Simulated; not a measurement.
# What BiSe (Fm-3m) distorts into, part 2 of 3

Wanted: the energy along a soft mode of BiSe (Fm-3m) and the structure at the end.

DFT PBEsol, scalar-relativistic, plane waves, PAW; PAW set soft_1.

So far, highest frequency on the path or at a solved wavevector (cm⁻¹): step 2 (phonons on a q mesh) 134. Also lowest frequency on the path (cm⁻¹): step 2 -43.6.

## (5) Energy along the mode, all amplitudes (two of the runs are shown above)

An imaginary frequency means negative curvature, so the energy should fall and then rise again as anharmonic terms take over.

This step gave:

| Property | Result |
| --- | --- |
| depth at the lowest point sampled | 1.691 meV/atom |
| largest atomic shift at that point | 0.14 Å |

Table of energy from the parent by largest atomic shift:

```
largest atomic shift (Å)  energy from the parent (meV/atom)
                   0.000                                  0
                   0.040                             -0.302
                   0.080                              -1.00
                   0.140                              -1.69
                   0.220                              0.757
                   0.320                               13.9
```

Displacement at unit largest shift by atom:

```
atom  x (Å)  y (Å)  z (Å)  size
 Bi1   0.00   0.09   0.22  0.24
 Bi2   0.00  -0.09  -0.22  0.24
 Se3   0.00  -0.36  -0.93  1.00
 Se4   0.00   0.36   0.93  1.00
```

The lowest of the steps tried is at 0.14 Å, 1.69 meV/atom below the parent; the bottom of the well need not coincide with a step.

## (6) Relaxing from the distorted cell

Starting from the lowest point found, all atoms and the cell are let go, so that strain and other modes of the same symmetry can join in.

input.yaml

```yaml
crystal:
  lattice:
    - [0.0, -3.0302887857, -3.0302887857]
    - [0.0, 3.0302887857, -3.0302887857]
    - [6.0605775713, 0.0, 0.0]
  atoms:
    - { symbol: Bi, position: [0.4928270035, 0.4968213057, 0.5] }
    - { symbol: Bi, position: [0.0071729965, 0.0031786943, 0.0] }
    - { symbol: Se, position: [0.5298672012, 0.5132355705, 0.0] }
    - { symbol: Se, position: [-0.0298672012, -0.0132355705, 0.5] }
kpoints:
  mp_grid: { grid: [10, 10, 8] }
hamiltonian:
  xc: pbesol
  pseudopotentials: { kind: paw, paw: { folder: soft_1 }, xc_functional: pbe }
scf:
  occupations: { method: methfessel_paxton, width: 0.2 }
output:
  forces: true
  stress: true
  eigenvalues: true
relax:
  adjacent_minimum: "off"
  f_tol: 0.002
  max_steps: 120
  cell: { stress_tol: 0.03 }
```

Command:

```bash
dft run input.yaml --threads 4 --pin off --max-ram 10240MiB --backend cpu --events-out ev --progress --plain --runs-dir out
```

Numbers of over 12 decimals in the logs are rounded to 6 here.

What it wrote:

```text
[...]
Crystal: 4 atoms, lattice volume = 111.304 Å³
Basis set: ecut = 420 eV, 2173 PW (Γ), exchange–correlation on 60×60×90 points (8 copies of the dense FFT grid, shifted against one another)
Bands: 38, of which v1, the nominal top of the filled ones, is band 31 counted from 1 (30 counted from 0)
Symmetry: 4 space group operations
[...]
k-points: 260 of 800
[...]
SCF iter   1: F=—  HF=-35338.406096 eV  |F-HF|=—  |Δ(HF+E_count)|=         —  Δρ=2.44e-2  dr2=9.28e-1  ethr=3.10e-3  ⟨swp⟩=7.9  Hψ=41143  notcnv=0
[...]
SCF iter   8: F=-35338.090094 eV  HF=-35338.090094 eV  |F-HF|=1.36e-8  |Δ(HF+E_count)|=   7.41e-7  S|Δr|=    0.00e0  Δρ=4.92e-6  dr2=3.47e-8  ethr=1.61e-10  ⟨swp⟩=7.1  Hψ=46977  notcnv=0
SCF 1 converged in 8 iterations: F = -35338.090094 eV  dr2 = 3.47e-8
[...]
relax step   1: F+E_penalty+E_count = -35338.09009422 eV  Δ(F+E_penalty+E_count) = +0.000e0 eV  max|allowed force component| = 9.000e-2 eV/Å  Δτ_max = 0.0000 Å  P = +0.127 GPa  Ω = 111.304 Å³  (8 SCF iters, dr2 threshold 1.00e-7 eV, accepted)
Crystal: 4 atoms, lattice volume = 111.464 Å³
Basis set: ecut = 420 eV, 2165 PW (Γ), exchange–correlation on 60×60×90 points (8 copies of the dense FFT grid, shifted against one another)
[...]
iter 1 solved again at ethr=2.08e-5 eV; its pass at ethr=3.10e-3 eV (dr2=1.29e-2 eV) is discarded
[...]
SCF iter   6: F=-35338.096653 eV  HF=-35338.096653 eV  |F-HF|=4.77e-9  |Δ(HF+E_count)|=   4.96e-7  S|Δr|=    0.00e0  Δρ=1.23e-5  dr2=1.94e-7  ethr=6.45e-10  ⟨swp⟩=6.1  Hψ=44572  notcnv=0
SCF 2 converged in 6 iterations: F = -35338.096653 eV  dr2 = 1.94e-7
relax step   2: F+E_penalty+E_count = -35338.09665259 eV  Δ(F+E_penalty+E_count) = -6.558e-3 eV  max|allowed force component| = 3.863e-2 eV/Å  Δτ_max = 0.0699 Å  P = -0.174 GPa  Ω = 111.464 Å³  energy of the carried Pulay correction = -1.247e-5 eV  (6 SCF iters, dr2 threshold 4.00e-7 eV, accepted)
Crystal: 4 atoms, lattice volume = 111.059 Å³
[...]
SCF iter   5: F=-35338.098783 eV  HF=-35338.098783 eV  |F-HF|=8.95e-8  |Δ(HF+E_count)|=   5.01e-7  S|Δr|=    0.00e0  Δρ=1.03e-5  dr2=1.98e-7  ethr=6.45e-10  ⟨swp⟩=6.2  Hψ=44048  notcnv=0
SCF 3 converged in 5 iterations: F = -35338.098783 eV  dr2 = 1.98e-7
relax step   3: F+E_penalty+E_count = -35338.09878316 eV  Δ(F+E_penalty+E_count) = -2.131e-3 eV  max|allowed force component| = 3.829e-2 eV/Å  Δτ_max = 0.0218 Å  P = +0.036 GPa  Ω = 111.059 Å³  energy of the carried Pulay correction = +1.913e-5 eV  (5 SCF iters, dr2 threshold 4.00e-7 eV, accepted)
[... from here on, the SCF cycles and remarks between the steps are left out ...]
relax step   4: F+E_penalty+E_count = -35338.10064226 eV  Δ(F+E_penalty+E_count) = -1.859e-3 eV  max|allowed force component| = 9.906e-3 eV/Å  Δτ_max = 0.0588 Å  P = +0.049 GPa  Ω = 111.008 Å³  energy of the carried Pulay correction = +2.312e-5 eV  (7 SCF iters, dr2 threshold 9.16e-8 eV, accepted)
relax step   5: F+E_penalty+E_count = -35338.10128706 eV  Δ(F+E_penalty+E_count) = -6.448e-4 eV  max|allowed force component| = 6.390e-3 eV/Å  Δτ_max = 0.0097 Å  P = +0.035 GPa  Ω = 111.086 Å³  energy of the carried Pulay correction = +1.703e-5 eV  (5 SCF iters, dr2 threshold 1.77e-7 eV, accepted)
relax step   6: F+E_penalty+E_count = -35338.10189634 eV  Δ(F+E_penalty+E_count) = -6.093e-4 eV  max|allowed force component| = 1.201e-2 eV/Å  Δτ_max = 0.0137 Å  P = +0.011 GPa  Ω = 111.137 Å³  energy of the carried Pulay correction = +1.306e-5 eV  (6 SCF iters, dr2 threshold 3.12e-8 eV, accepted)
relax step   7: F+E_penalty+E_count = -35338.10267750 eV  Δ(F+E_penalty+E_count) = -7.812e-4 eV  max|allowed force component| = 1.727e-2 eV/Å  Δτ_max = 0.0374 Å  P = -0.045 GPa  Ω = 111.217 Å³  energy of the carried Pulay correction = +6.788e-6 eV  (7 SCF iters, dr2 threshold 2.34e-8 eV, accepted)
relax step   8: F+E_penalty+E_count = -35338.10376762 eV  Δ(F+E_penalty+E_count) = -1.090e-3 eV  max|allowed force component| = 9.857e-3 eV/Å  Δτ_max = 0.0164 Å  P = -0.037 GPa  Ω = 111.146 Å³  energy of the carried Pulay correction = +1.235e-5 eV  (5 SCF iters, dr2 threshold 2.31e-7 eV, accepted)
relax step   9: F+E_penalty+E_count = -35338.12122815 eV  Δ(F+E_penalty+E_count) = -1.746e-2 eV  max|allowed force component| = 6.333e-2 eV/Å  Δτ_max = 0.0540 Å  P = -0.022 GPa  Ω = 110.287 Å³  energy of the carried Pulay correction = +7.974e-5 eV  (7 SCF iters, dr2 threshold 2.69e-7 eV, accepted)
relax step  10: F+E_penalty+E_count = -35338.15142561 eV  Δ(F+E_penalty+E_count) = -3.020e-2 eV  max|allowed force component| = 1.046e-1 eV/Å  Δτ_max = 0.0749 Å  P = -0.122 GPa  Ω = 108.967 Å³  energy of the carried Pulay correction = +1.844e-4 eV  (7 SCF iters, dr2 threshold 4.00e-7 eV, accepted)
relax step  11: F+E_penalty+E_count = -35338.09670541 eV  Δ(F+E_penalty+E_count) = +5.472e-2 eV  max|allowed force component| = 1.052e-1 eV/Å  Δτ_max = 0.1422 Å  P = +0.091 GPa  Ω = 106.820 Å³  energy of the carried Pulay correction = +3.572e-4 eV  (8 SCF iters, dr2 threshold 4.00e-7 eV, rejected (line search))
relax step  12: F+E_penalty+E_count = -35338.16914230 eV  Δ(F+E_penalty+E_count) = -1.772e-2 eV  max|allowed force component| = 2.375e-2 eV/Å  Δτ_max = 0.0976 Å  P = +0.125 GPa  Ω = 108.076 Å³  energy of the carried Pulay correction = +2.556e-4 eV  (12 SCF iters, accepted)
relax step  13: F+E_penalty+E_count = -35338.17120338 eV  Δ(F+E_penalty+E_count) = -2.061e-3 eV  max|allowed force component| = 2.549e-3 eV/Å  Δτ_max = 0.0301 Å  P = -0.041 GPa  Ω = 108.489 Å³  energy of the carried Pulay correction = +2.225e-4 eV  (6 SCF iters, dr2 threshold 4.00e-7 eV, accepted)
relax step  14: F+E_penalty+E_count = -35338.17125394 eV  Δ(F+E_penalty+E_count) = -5.056e-5 eV  max|allowed force component| = 5.922e-4 eV/Å  Δτ_max = 0.0044 Å  P = +0.012 GPa  Ω = 108.381 Å³  energy of the carried Pulay correction = +2.311e-4 eV  (6 SCF iters, dr2 threshold 8.65e-9 eV, accepted)
relax step  15: F+E_penalty+E_count = -35338.17184245 eV  Δ(F+E_penalty+E_count) = -5.885e-4 eV  max|allowed force component| = 6.039e-4 eV/Å  Δτ_max = 0.0000 Å  P = +0.024 GPa  Ω = 108.381 Å³  stress off target by 5.84e-2 GPa  SCF on the basis re-selected at this cell (its energy is not comparable with the rows above)  (8 SCF iters)
relax step  16: F+E_penalty+E_count = -35338.17185470 eV  Δ(F+E_penalty+E_count) = -1.225e-5 eV  max|allowed force component| = 1.887e-4 eV/Å  Δτ_max = 0.0005 Å  P = -0.016 GPa  Ω = 108.415 Å³  energy of the carried Pulay correction = -2.615e-6 eV  (5 SCF iters, dr2 threshold 8.54e-9 eV, accepted)
[...]
SCF iter   6: F=-35338.171857 eV  HF=-35338.171857 eV  |F-HF|=7.28e-12  |Δ(HF+E_count)|=  7.28e-12  S|Δr|=    0.00e0  Δρ=4.50e-8  dr2=1.65e-12  ethr=1.00e-12  ⟨swp⟩=5.0  Hψ=37947  notcnv=0
SCF 17 converged in 6 iterations: F = -35338.171857 eV  dr2 = 1.65e-12
relax step  17: F+E_penalty+E_count = -35338.17185736 eV  Δ(F+E_penalty+E_count) = -2.663e-6 eV  max|allowed force component| = 1.883e-4 eV/Å  Δτ_max = 0.0000 Å  P = -0.016 GPa  Ω = 108.415 Å³  stress off target by 2.70e-2 GPa  SCF on the basis re-selected at this cell (its energy is not comparable with the rows above)  (6 SCF iters)
[...]
SCF converged after 6 iterations
[...]
Free energy (F): -35338.171857 eV
[...]
Internal energy: -35338.169035 eV  (E = F + TS)
E sigma→0 (E₀):  -35338.171152 eV
Entropy (-TS):   -0.002823 eV (-0.706 meV/atom)
Fermi energy:    10.751852 eV
Step filling:    the computed levels leave a gap of 0.0049 eV = 0.0 smearing widths at the electron count; against every level under it full and every level over it empty, smearing changes F+E_penalty+E_count by -1.367 meV and its σ→0 estimate by -0.661 meV
[...]
--- Forces (eV/Å), atoms counted from 1 ---
  atom   1  Bi     0.00000000     0.00011463     0.00018830
  atom   2  Bi     0.00000000    -0.00011463    -0.00018830
  atom   3  Se     0.00000000     0.00010019     0.00001095
  atom   4  Se     0.00000000    -0.00010019    -0.00001095
  max |Σ_I F_I| component: 2.88e-20 eV/Å
--- Stress (GPa, compression-positive) ---
       -0.011862       0.000000       0.000000
        0.000000      -0.018087       0.009147
        0.000000       0.009147      -0.017615
  P = ⅓ Tr σ = -0.0159 GPa (-0.159 kbar)
--- Band table (eV; the first three rows and the last of 260) ---
  k-point 0: bands = [... 27 lower, 7.4992, 7.6868, 8.9954, 13.2941, 13.7033, 13.7499, 14.1061, 14.6067, ... 3 higher]
  k-point 1: bands = [... 27 lower, 7.7314, 7.7395, 8.9415, 12.5830, 13.6922, 13.8024, 14.0043, 14.6711, ... 3 higher]
  k-point 2: bands = [... 27 lower, 7.8608, 8.3339, 8.7886, 11.2483, 13.6966, 13.7941, 13.9776, 14.0258, ... 3 higher]
  k-point 259: bands = [... 27 lower, 5.1677, 8.8257, 8.8257, 10.7499, 10.7499, 13.1292, 13.1292, 14.5732, ... 3 higher]
--- Relaxed structure (15 steps of the walk, 14 accepted, 2 SCFs on fresh bases) ---
  F+E_penalty+E_count = -35338.17185736 eV   max|allowed force component| = 1.883e-4 eV/Å   (the final SCF, on the basis selected at the relaxed cell)
  cell:  # Å, volume = 108.4149 Å³
    - [0.0, -2.658856, -2.658837]
    - [0.0, 3.377939, -3.377920]
    - [6.035524, 0.0, 0.0]
  atoms:
    - { symbol: Bi, position: [0.500039, 0.500020, 0.500000] }
    - { symbol: Bi, position: [-3.881422554225339e-5, -2.0133843558289154e-5, 0.0] }
    - { symbol: Se, position: [0.499995, 0.499964, 0.0] }
    - { symbol: Se, position: [4.814701370279686e-6, 3.5769700900767014e-5, 0.500000] }
```

The job ended after 4 min (4 threads of Arm Neoverse V2, shared host; peak memory 1 GiB).

Relaxation path:

```
step  energy less that of the first step (eV)  largest force component (eV/Å)  pressure (GPa)  volume (Å³)
   1                                   0.0000                          0.0900            0.13       111.30
   2                                  -0.0066                          0.0386           -0.17       111.46
   3                                  -0.0087                          0.0383            0.04       111.06
   4                                  -0.0105                          0.0099            0.05       111.01
   5                                  -0.0112                          0.0064            0.03       111.09
   6                                  -0.0118                          0.0120            0.01       111.14
   7                                  -0.0126                          0.0173           -0.04       111.22
   8                                  -0.0137                          0.0099           -0.04       111.15
   9                                  -0.0311                          0.0633           -0.02       110.29
  10                                  -0.0613                          0.1046           -0.12       108.97
  11                                  -0.0066                          0.1052            0.09       106.82
  12                                  -0.0790                          0.0238            0.13       108.08
  13                                  -0.0811                          0.0025           -0.04       108.49
  14                                  -0.0812                          0.0006            0.01       108.38
 15*                                  -0.0817                          0.0006            0.02       108.38
  16                                  -0.0818                          0.0002           -0.02       108.41
 17*                                  -0.0818                          0.0002           -0.02       108.41
```

Relaxation steps marked * repeat the geometry before them on a plane-wave basis chosen anew for their cell, so energy and pressure can jump there. Relaxation step 11 was tried and not accepted.

Forces are held to the 4 operations that the run works with; a distortion that breaks them can't arise in this run.

```
     cell as run  before  after   change
           a (Å)   4.285  3.760  -12.3 %
           b (Å)   4.285  4.777  +11.5 %
           c (Å)   6.061  6.036   -0.4 %
volume (Å³/atom)   27.83  27.10   -2.6 %
```

The atoms that moved most (Å, as changes of fractional coordinates times the final cell):

```
atom     dx      dy      dz  length
 Se3  0.000   0.035   0.124   0.129
 Se4  0.000  -0.035  -0.124   0.129
 Bi1  0.000  -0.008  -0.030   0.031
 Bi2  0.000   0.008   0.030   0.031
```

The relaxed structure:

```
Bi Se
1.0
     0.00000   -2.65886   -2.65884
     0.00000    3.37794   -3.37792
     6.03552    0.00000    0.00000
Bi Se
2 2
Cartesian
  3.0178 0.3595 -3.0185
  0.0000 0.0000 0.0002
  0.0000 0.3594 -3.0182
  3.0178 0.0001 -0.0001
```

This step gave:

| Property | Result |
| --- | --- |
| pressure | -0.01585 GPa |
| volume per atom | 27.10 Å³ |

The distorted start has space group P2_1/m; the relaxation ends in Immm.

## (7) The new phase in its own primitive cell

The relaxed structure is symmetrised, reduced to its primitive cell and relaxed tightly, as its phonons need.

System of this step: BiSe (Immm). Symmetry: Immm, No. 71, orthorhombic system. The conventional cell has a = 3.760 Å, b = 4.777 Å, c = 6.036 Å, α = 90.00°, β = 90.00°, γ = 90.00°. Nearest to Bi lie 6 Se at 3.02 to 3.04 Å. Nearest to Se lie 6 Bi at 3.02 to 3.04 Å. Farther neighbours and most contacts between anions are not listed.

input.yaml, the sections that differ from step 6:

```yaml
crystal:
  lattice:
    - [-1.8800886159, 2.3885565787, 3.017761809]
    - [1.8800886159, -2.3885565787, 3.017761809]
    - [1.8800886159, 2.3885565787, -3.017761809]
  atoms:
    - { symbol: Bi, position: [0.0, 0.0, 0.0] }
    - { symbol: Se, position: [0.5, 0.5, 0.0] }
kpoints:
  mp_grid: { grid: [14, 14, 14] }
relax:
  adjacent_minimum: "off"
  f_tol: 0.001
  max_steps: 60
  cell: { stress_tol: 0.01 }
# hamiltonian, scf, output: as in step 6
```

What it wrote:

```text
[...]
Crystal: 2 atoms, lattice volume = 54.207 Å³
Basis set: ecut = 420 eV, 1039 PW (Γ), exchange–correlation on 60×60×60 points (8 copies of the dense FFT grid, shifted against one another)
Bands: 20, of which v1, the nominal top of the filled ones, is band 16 counted from 1 (15 counted from 0)
Symmetry: 8 space group operations
[...]
k-points: 428 of 2744
[...]
k-point 427: bands = [... 12 lower, 4.2497, 5.1133, 7.6852, 13.7491, 14.7521, 15.2759, 15.3645, 21.4346]
--- Relaxed structure (3 steps of the walk, 3 accepted, 1 SCFs on fresh bases) ---
[...]
cell:  # Å, volume = 54.1844 Å³
    - [-1.881165, 2.388955, 3.014254]
    - [1.881165, -2.388955, 3.014254]
    - [1.881165, 2.388955, -3.014254]
  atoms:
    - { symbol: Bi, position: [0, 0, 0] }
    - { symbol: Se, position: [0.5, 0.5, 0] }
[key lines of the parts left out:]
SCF converged after 7 iterations
Free energy (F): -17669.087155 eV
Fermi energy:    10.786482 eV
P = ⅓ Tr σ = -0.0029 GPa (-0.029 kbar)
```

Run time: 22 s. Hardware: 4 threads; peak memory 0.68 GiB.

(Continued in part 3 of 3.)

[Logs are printed without paths, hosts, clocks, repeated set-up lines and the standing remarks that a program may print on its own settings, such as how far it seeks lower states.]

[Hosts, paths, dates, database ids (printed as entryN), source tags and the programs' standing remarks are cut or masked in the printed files.]
